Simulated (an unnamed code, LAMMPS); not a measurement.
## Gaps and forces of glassy 72SiO2-6Al2O3-22SrO (mol %) (93 atoms) up the ladder of functionals

Aim: see how levels and forces of glassy 72SiO2-6Al2O3-22SrO (mol %) (93 atoms) change from semilocal to hybrid functionals, and at what cost.

Method: Kohn-Sham DFT, PBE, PAW (set soft_2), plane waves, in the unnamed code.

## Step 1: The starting structure

The cell holds 93 atoms: 23 Si, 4 Al, 7 Sr and 59 O. Cell: a = 11.074 Å, b = 11.074 Å, c = 11.074 Å, α = 90.0°, β = 90.0°, γ = 90.0°. 93 atoms (23 Si, 4 Al, 7 Sr, 59 O) placed at random at 2.81 g/cm³, melted at 4000 K for 10 ps at fixed volume with the Morse and Coulomb pair potential with partial charges (Pedone, Malavasi, Menziani, Cormack and Segre, J. Phys. Chem. B 110, 11780 (2006)). Quenched from 4000 K to 300 K at 10 K/ps and fixed volume, held 10 ps at zero pressure, then minimised at fixed cell.

Limits known from the start: The quench rate of 10 K/ps far exceeds what a furnace or splat quench reaches, so expect more defects and frozen-in strain than in a real sample. The starting topology of bonds comes from the classical model, and needn't be the one that DFT or experiment would give. The Brillouin zone is sampled at Γ only, in a cell whose shortest periodic width is 11 Å.

## Step 2: The classical run that made the cell

A classical potential supplies the starting structure, since it reaches far longer times than DFT.

This step: classical MD, Morse and Coulomb pair potential with partial charges (Pedone, Malavasi, Menziani, Cormack and Segre, J. Phys. Chem. B 110, 11780 (2006)) (LAMMPS 22 Jul 2025 - Update 4).

Contents of in.lmp:

```
# melt-quench of Si23Al4Sr7O59
units metal
atom_style charge
boundary p p p
region box block 0 11.0923 0 11.0923 0 11.0923
create_box 4 box
mass 1 28.0850   # Si
mass 2 26.9815   # Al
mass 3 87.6200   # Sr
mass 4 15.9990   # O
create_atoms 1 random 23 816732 NULL overlap 1.5 maxtry 2000
create_atoms 2 random 4 816739 NULL overlap 1.5 maxtry 2000
create_atoms 3 random 7 816746 NULL overlap 1.5 maxtry 2000
create_atoms 4 random 59 816753 NULL overlap 1.5 maxtry 2000
pair_style hybrid/overlay pedone 5.5 coul/long 8.0
pair_coeff * * coul/long
pair_coeff 1 4 pedone 0.340554 2.006700 2.100000 1   # Si-O
pair_coeff 2 4 pedone 0.361581 1.900442 2.164818 0.9   # Al-O
pair_coeff 3 4 pedone 0.019623 1.886000 3.328330 3   # Sr-O
pair_coeff 4 4 pedone 0.042395 1.379316 3.618701 22   # O-O
set type 1 charge 2.4
set type 2 charge 1.8
set type 3 charge 1.2
set type 4 charge -1.2
kspace_style pppm 1.0e-4
neigh_modify delay 0 every 1 check yes
thermo_style custom step time temp pe press density
thermo_modify norm yes
timestep 0.002
thermo 100
min_style cg
minimize 1e-4 1e-4 200 2000
reset_timestep 0
velocity all create 4000 816733 mom yes dist gaussian
# [... 14 lines left out ...]
thermo 1666
fix md all npt temp 300 300 0.2 iso 0 0 2
run 5000 post no
unfix md
thermo 100
min_style cg
minimize 0 1e-3 2000 20000
write_dump all custom glass.dump id type xs ys zs modify sort id
```

Command:

```sh
$ lmp -in in.lmp -log none -nocite
```

Numbers of over 12 decimals in the logs are rounded to 6 here.

What it wrote:

```text
LAMMPS (22 Jul 2025 - Update 4)
Created orthogonal box = (0 0 0) to (11.0923 11.0923 11.0923)
Created 23 atoms
Created 4 atoms
Created 7 atoms
Created 59 atoms
PPPM initialization ...
  G vector (1/distance) = 0.38082846
  grid = 12 12 12
  estimated relative force accuracy = 6.2835263e-05
   Step          Time           Temp          PotEng         Press         Density
         0   0              0             -2.0929417      667844.09      2.8119955
        99   0.198          0             -15.483041     -34483.821      2.8119955
Minimization stats:
  Stopping criterion = energy tolerance
  Energy initial, next-to-last, final =
     -2.09294166184308  -15.4820761770713   -15.483040692264
  Force two-norm initial, final = 310.44866 2.0834528
  Iterations, force evaluations = 99 125
   Step          Time           Temp          PotEng         Press         Density
[... 12 lines left out ...]
[... 1 line left out ...]
   Step          Time           Temp          PotEng         Press         Density
[... 12 lines left out ...]
   Step          Time           Temp          PotEng         Press         Density
[... 3 lines left out ...]
    194922   389.844        265.24977     -15.601813      576.39909      2.8641303
    196000   392            329.51253     -15.601495     -6802.4649      2.8259308
   Step          Time           Temp          PotEng         Press         Density
    196000   392            329.51253     -15.601495     -6802.5666      2.8259308
    196018   392.036        329.51253     -15.63817      -8404.7691      2.8259308
Minimization stats:
  Stopping criterion = linesearch alpha is zero
  Energy initial, next-to-last, final =
     -15.6014954817188  -15.6381697682723  -15.6381697682723
  Force two-norm initial, final = 11.055829 0.67555878
  Iterations, force evaluations = 18 69
```

## Step 3: Plane-wave single point

The first run fixes the reference, at a cutoff of 420 eV.

Contents of input.yaml:

```yaml
crystal:
  lattice:
    - [11.07404, 0.0, 0.0]
    - [0.0, 11.07404, 0.0]
    - [0.0, 0.0, 11.07404]
  atoms:
    - { symbol: Si, position: [0.12729, 0.55876, 0.60343] }
    - { symbol: Si, position: [0.72966, 0.11387, 0.06314] }
    - { symbol: Si, position: [0.37875, 0.56299, 0.22281] }
    - { symbol: Si, position: [0.47361, 0.42284, 0.59169] }
    - { symbol: Si, position: [0.08433, 0.20772, 0.29244] }
    - { symbol: Si, position: [0.86122, 0.60518, 0.50081] }
    - { symbol: Si, position: [0.77406, 0.38116, 0.98079] }
    - { symbol: Si, position: [0.72839, 0.35505, 0.48136] }
    - { symbol: Si, position: [0.40649, 0.06458, 0.84426] }
    - { symbol: Si, position: [0.78317, 0.8122, 0.64515] }
    - { symbol: Si, position: [0.64673, 0.94806, 0.43279] }
    - { symbol: Si, position: [0.2385, 0.53692, 0.97552] }
    - { symbol: Si, position: [0.25936, 0.39808, 0.41442] }
    - { symbol: Si, position: [0.42175, 0.34706, 0.86624] }
    - { symbol: Si, position: [0.24033, 0.08647, 0.6183] }
    - { symbol: Si, position: [0.87032, 0.86993, 0.03202] }
    - { symbol: Si, position: [0.05788, 0.33382, 0.02883] }
    - { symbol: Si, position: [0.996, 0.95376, 0.56507] }
    - { symbol: Si, position: [0.81399, 0.15841, 0.32398] }
    - { symbol: Si, position: [0.29367, 0.03233, 0.34919] }
    - { symbol: Si, position: [0.85257, 0.17723, 0.67122] }
    - { symbol: Si, position: [0.22506, 0.78474, 0.25331] }
    - { symbol: Si, position: [0.37414, 0.8463, 0.01175] }
    - { symbol: Al, position: [0.53039, 0.97531, 0.19616] }
    - { symbol: Al, position: [0.0965, 0.30163, 0.75731] }
    - { symbol: Al, position: [0.69067, 0.98808, 0.83369] }
    - { symbol: Al, position: [0.94845, 0.81031, 0.31187] }
    - { symbol: Sr, position: [0.56781, 0.61223, 0.83472] }
    - { symbol: Sr, position: [0.71387, 0.65721, 0.18956] }
    - { symbol: Sr, position: [0.38355, 0.77096, 0.54403] }
    - { symbol: Sr, position: [0.15304, 0.82522, 0.80773] }
    - { symbol: Sr, position: [0.55666, 0.33606, 0.19256] }
    - { symbol: Sr, position: [0.14322, 0.05528, 0.04042] }
    - { symbol: Sr, position: [0.93401, 0.58858, 0.85354] }
    - { symbol: O, position: [0.99111, 0.9111, 0.96946] }
    - { symbol: O, position: [0.06406, 0.25258, 0.15203] }
    - { symbol: O, position: [0.4685, 0.56486, 0.60565] }
    - { symbol: O, position: [0.73872, 0.4428, 0.10384] }
    - { symbol: O, position: [0.33337, 0.97764, 0.94314] }
    - { symbol: O, position: [0.1729, 0.09015, 0.27654] }
    - { symbol: O, position: [0.18374, 0.20638, 0.66802] }
    - { symbol: O, position: [0.7846, 0.67112, 0.61152] }
    - { symbol: O, position: [0.54269, 0.02621, 0.84938] }
    - { symbol: O, position: [0.1439, 0.44532, 0.04543] }
    - { symbol: O, position: [0.33641, 0.03908, 0.71781] }
    - { symbol: O, position: [0.46958, 0.36798, 0.72839] }
    - { symbol: O, position: [0.94798, 0.25872, 0.73772] }
    - { symbol: O, position: [0.594, 0.38581, 0.51787] }
    - { symbol: O, position: [0.76642, 0.98733, 0.99061] }
    - { symbol: O, position: [0.73878, 0.28332, 0.35173] }
    - { symbol: O, position: [0.713, 0.84997, 0.76194] }
    - { symbol: O, position: [0.13271, 0.97781, 0.61501] }
    - { symbol: O, position: [0.32955, 0.44112, 0.29106] }
    - { symbol: O, position: [0.36453, 0.36725, 0.50973] }
    - { symbol: O, position: [0.39204, 0.75667, 0.90724] }
    - { symbol: O, position: [0.08769, 0.76046, 0.25974] }
    - { symbol: O, position: [0.7813, 0.26217, 0.57744] }
    - { symbol: O, position: [0.18841, 0.5016, 0.48395] }
    - { symbol: O, position: [0.33074, 0.57166, 0.0854] }
    - { symbol: O, position: [0.98492, 0.90757, 0.43144] }
    - { symbol: O, position: [0.52096, 0.95966, 0.49471] }
    - { symbol: O, position: [0.48977, 0.87146, 0.08933] }
    - { symbol: O, position: [0.16247, 0.30032, 0.36907] }
    - { symbol: O, position: [0.99074, 0.5929, 0.5612] }
    - { symbol: O, position: [0.86518, 0.69029, 0.38225] }
    - { symbol: O, position: [0.15316, 0.6347, 0.92161] }
    - { symbol: O, position: [0.51077, 0.37732, 0.9704] }
    - { symbol: O, position: [0.51657, 0.56598, 0.23722] }
    - { symbol: O, position: [0.72922, 0.87533, 0.52812] }
    - { symbol: O, position: [0.92729, 0.3772, 0.99111] }
    - { symbol: O, position: [0.95555, 0.18058, 0.34928] }
    - { symbol: O, position: [0.80571, 0.47653, 0.47295] }
    - { symbol: O, position: [0.92607, 0.854, 0.65328] }
    - { symbol: O, position: [0.26694, 0.83266, 0.11687] }
    - { symbol: O, position: [0.19314, 0.67879, 0.63944] }
    - { symbol: O, position: [0.60189, 0.09523, 0.12316] }
    - { symbol: O, position: [0.4069, 0.04951, 0.26516] }
    - { symbol: O, position: [0.26526, 0.88932, 0.34959] }
    [... 9 atom lines left out ...]
    - { symbol: O, position: [0.31286, 0.44727, 0.8844] }
    - { symbol: O, position: [0.28358, 0.08789, 0.48091] }
    - { symbol: O, position: [0.87921, 0.8662, 0.17837] }
    - { symbol: O, position: [0.11247, 0.25731, 0.91692] }
    - { symbol: O, position: [0.74557, 0.46037, 0.86693] }
    - { symbol: O, position: [0.10972, 0.4542, 0.70668] }
kpoints:
  mp_grid: { grid: [1, 1, 1] }
hamiltonian:
  xc: pbe
scf:
  occupations: { method: fermi_dirac, width: 0.05 }
output:
  forces: true
  stress: true
  populations: true
  dos:
    method: { smearing: { sigma: 0.08 } }
    de: 0.1
    projected: { site_lists: { Al: [Al], O: [O], Si: [Si], Sr: [Sr] } }
  eigenvalues: true
  write_density: true
  write_potential: true
  volumetric_format: npy
```

Command:

```sh
$ dft run input.yaml --threads 4 --pin off --max-ram 8192MiB --backend cpu --events-out ev --progress --plain --runs-dir out
```

What it wrote:

```text
Engine: dft, aarch64-unknown-linux-gnu
Pseudopotentials: kind: paw
Pseudopotential: Si, paw, valence charge 4, recommended cutoff 420 eV (normal), Si.paw
Pseudopotential: Al, paw, valence charge 3, recommended cutoff 420 eV (normal), Al.paw
Pseudopotential: Sr, paw, valence charge 10, recommended cutoff 420 eV (normal), Sr.paw
Pseudopotential: O, paw, valence charge 6, recommended cutoff 420 eV (normal), O.paw
[... 5 lines on functional and potentials left out ...]
Crystal: 93 atoms, lattice volume = 1358.058 Å³
Basis set: ecut = 420 eV, 26745 PW (Γ), exchange–correlation on 150×150×150 points (8 copies of the dense FFT grid, shifted against one another)
Bands: 357, of which v1, the nominal top of the filled ones, is band 264 counted from 1 (263 counted from 0)
Symmetry: 1 space group operations
Space group: P1 (ITA 1), of the structure as read, at distance tolerance 1.1e-4 Å
k-points: 1
[... 9 lines on functional and potentials left out ...]
Initial density: superposition of atomic densities (neutral atoms: chi_scale 0, normalization atom), corrected by the library's trained network
Initial wavefunctions: pseudopotential atomic-orbital guess
Functional: x = pbe(κ = 0.804, μ = 0.219515), c = pbe(β = 0.066725)
SCF iter   1: F=—  HF=-75171.037251 eV  |F-HF|=—  |Δ(HF+E_count)|=         —  Δρ=1.87e-3  dr2=4.99e-2  ethr=1.77e-3  ⟨swp⟩=7.0  Hψ=1862  notcnv=0  defer=81
preconditioner: auto → Resta (q_TF=auto, 2.331 Å⁻¹)  ε∞=3.2  [insulator: Δε(μ)=3.024 eV  Ē_g=15.537 eV  σ=0.050 eV  W_gap=1.00  n_scr=256 (ndim 8)  ℏωp=22.8 eV  f_vac=0.147  D(μ)=0.00/eV (n_scr^D=0)  ε∞_Penn≈3.2]
SCF iter   2: F=—  HF=-75171.047239 eV  |F-HF|=—  |Δ(HF+E_count)|=   9.99e-3  Δρ=9.95e-4  dr2=1.22e-2  ethr=9.45e-6  ⟨swp⟩=2.0  Hψ=673  notcnv=0  defer=81
SCF iter   3: F=—  HF=-75171.051833 eV  |F-HF|=—  |Δ(HF+E_count)|=   4.59e-3  Δρ=4.69e-4  dr2=3.77e-3  ethr=2.32e-6  ⟨swp⟩=2.0  Hψ=477  notcnv=0  defer=81
SCF iter   4: F=—  HF=-75171.052001 eV  |F-HF|=—  |Δ(HF+E_count)|=   1.68e-4  Δρ=1.29e-4  dr2=2.88e-4  ethr=7.14e-7  ⟨swp⟩=2.0  Hψ=478  notcnv=0  defer=81
SCF iter   5: F=—  HF=-75171.052048 eV  |F-HF|=—  |Δ(HF+E_count)|=   4.69e-5  Δρ=7.72e-5  dr2=7.39e-5  ethr=5.46e-8  ⟨swp⟩=2.0  Hψ=476  notcnv=0  defer=81
SCF iter   6: F=—  HF=-75171.049961 eV  |F-HF|=—  |Δ(HF+E_count)|=   2.09e-3  Δρ=2.63e-5  dr2=8.92e-6  ethr=1.40e-8  ⟨swp⟩=2.0  Hψ=507  notcnv=0  defer=81
SCF iter   7: F=—  HF=-75171.049964 eV  |F-HF|=—  |Δ(HF+E_count)|=   2.69e-6  Δρ=8.73e-6  dr2=1.06e-6  ethr=1.69e-9  ⟨swp⟩=2.0  Hψ=549  notcnv=0  defer=89
SCF iter   8: F=—  HF=-75171.049965 eV  |F-HF|=—  |Δ(HF+E_count)|=   8.65e-7  Δρ=6.33e-6  dr2=4.58e-7  ethr=2.01e-10  ⟨swp⟩=2.0  Hψ=483  notcnv=0  defer=89
SCF iter   9: F=-75171.049965 eV  HF=-75171.049965 eV  |F-HF|=1.21e-8  |Δ(HF+E_count)|=   2.15e-8  Δρ=1.37e-6  dr2=2.49e-8  ethr=1.89e-11  ⟨swp⟩=19.0  Hψ=3508  notcnv=0
SCF 1 converged in 9 iterations: F = -75171.049965 eV  dr2 = 2.49e-8
  greatest PAW one-centre occupation: 0.987 electrons in one spin orbital (limit 2), on the Sr atom at site 32 (counted from 0), in its partial waves of l = 0
WARN: The input density's exchange-correlation potential varies sharply where the density is thin. Do not read a vacuum level from v_tot or v_xc, or from such a field of the output density. On a cell that repeats whose density bears no net charge and no dipole along the vacuum's axis use v_es (v_loc + v_h of the components); [...]
SCF converged after 9 iterations
Free energy (F): -75171.049965 eV
Harris-Foulkes:  -75171.049965 eV  (|F-HF|=1.21e-8)
Internal energy: -75171.049965 eV  (E = F + TS)
E sigma→0 (E₀):  -75171.049965 eV
Fermi energy:    5.957268 eV
--- Per-component energies (eV) ---
  E_band       = -2591.301127
  E_kinetic    = 13391.750519
  E_local      = -35995.642069  (includes V_loc(G=0)·N_el)
  E_nonlocal   = 4851.796488
  E_hartree    = 12824.050866
  E_xc         = -7051.363801
  E_vxc        = -7954.517934  (∫ρ·V_xc dr)
  E_paw        = -41913.056802  (= ΣΔE_a)
  E_vpaw       = -2532.936003  (= ΣTr[D̂ρ^β])
  E_aug_tail   = 0.151412  (compensation charges beyond the density's cutoff)
  E_ewald      = -21278.736577
  E_smearing   = -0.000000  (= −TS)
  E_closure    = 0.000000  (closes the sum)
  Σ components = -75171.049965   (vs F -75171.049965, Δ=0.00e0)
--- Forces (eV/Å), atoms counted from 1 ---
  atom   1  Si    -0.21731763    -1.54279222     0.10337035
  atom   2  Si     0.51778565     0.21644504     1.18666185
  atom   3  Si    -1.94831794     0.10994307    -0.55757166
  atom   4  Si    -0.76518032     0.49118288     0.33560005
  atom   5  Si     0.59618624     0.22563219    -0.71564928
  atom   6  Si     0.65316119     1.30004602     0.21214389
  atom   7  Si     0.79377352    -0.88482119     0.83070662
  atom   8  Si     0.51603655    -1.22788545     0.84087798
  atom   9  Si     0.25417050     0.45366054     0.16263319
  atom  10  Si     1.17680369     1.58657191    -1.96819547
  atom  11  Si    -0.43815640     0.30210076    -0.00767920
  atom  12  Si     0.30896512    -1.74676201     0.97906526
  atom  13  Si     0.66207850     1.03715845     0.12213716
  atom  14  Si    -0.29594790     0.41351946     0.13253281
[...]
atom  92  O     -0.07295394     1.58405435    -1.67678636
  atom  93  O     -0.28158542     0.02961927     0.62066206
  max |Σ_I F_I| component: 5.03e-5 eV/Å
--- Stress (GPa, compression-positive) ---
        5.622603      -0.189215       0.399293
       -0.189215       3.738391       1.560055
        0.399287       1.560053       2.801208
  P = ⅓ Tr σ = 4.0541 GPa (40.541 kbar)
--- Band table (eV) ---
  k-point 0: bands = ["-30.4431", "-30.2365", "-30.1205", "-30.0430", [... 341 levels ...], "13.0561", "13.1001", "13.1588", "13.1643", "13.1875", "13.2178", "13.2451", "13.2796", "13.3777", "13.3892", "13.4380", "13.4885"]
--- Löwdin populations: 93 sites ---
  site symbol       q [e]
     0     Si      2.3055
     1     Si      2.2639
     2     Si      2.3023
[...]
92      O      6.8678
  spilling = 0.013001 (of n_electrons = 528.000000)
```

Elapsed: 25 s, on 4 threads of Arm Neoverse V1, shared host; peak memory 1.7 GiB; 95 s of CPU time.

Reading the cycles: dr2 is the Hartree energy of the density residual (eV), the measure of convergence; HF is the Harris–Foulkes estimate of the energy, which meets the free energy F at convergence.

The program notes that the exchange-correlation potential is rough where the density is thin.

The run gave:

* free energy: -75171.0500 eV
* free energy per atom: -808.2909 eV/atom
* SCF cycles: 9
* pressure: 4.054 GPa
* r.m.s. force component: 0.8701 eV/Å
* longest force: 3.152 eV/Å
* Fermi energy: 5.957 eV
* gap (highest filled to lowest empty level): 2.962 eV
* spilling of the projection: 0.013

The r.m.s. force component of 0.87 eV/Å and the pressure of 4.1 GPa set the scale for the differences below.

[end of part 1 of 3]

[Logs are printed without paths, hosts, clocks, repeated set-up lines and the standing remarks that a program may print on its own settings, such as how far it seeks lower states.]

[Hosts, paths, dates, database ids (printed as entryN), source tags and the programs' standing remarks are cut or masked in the printed files.]
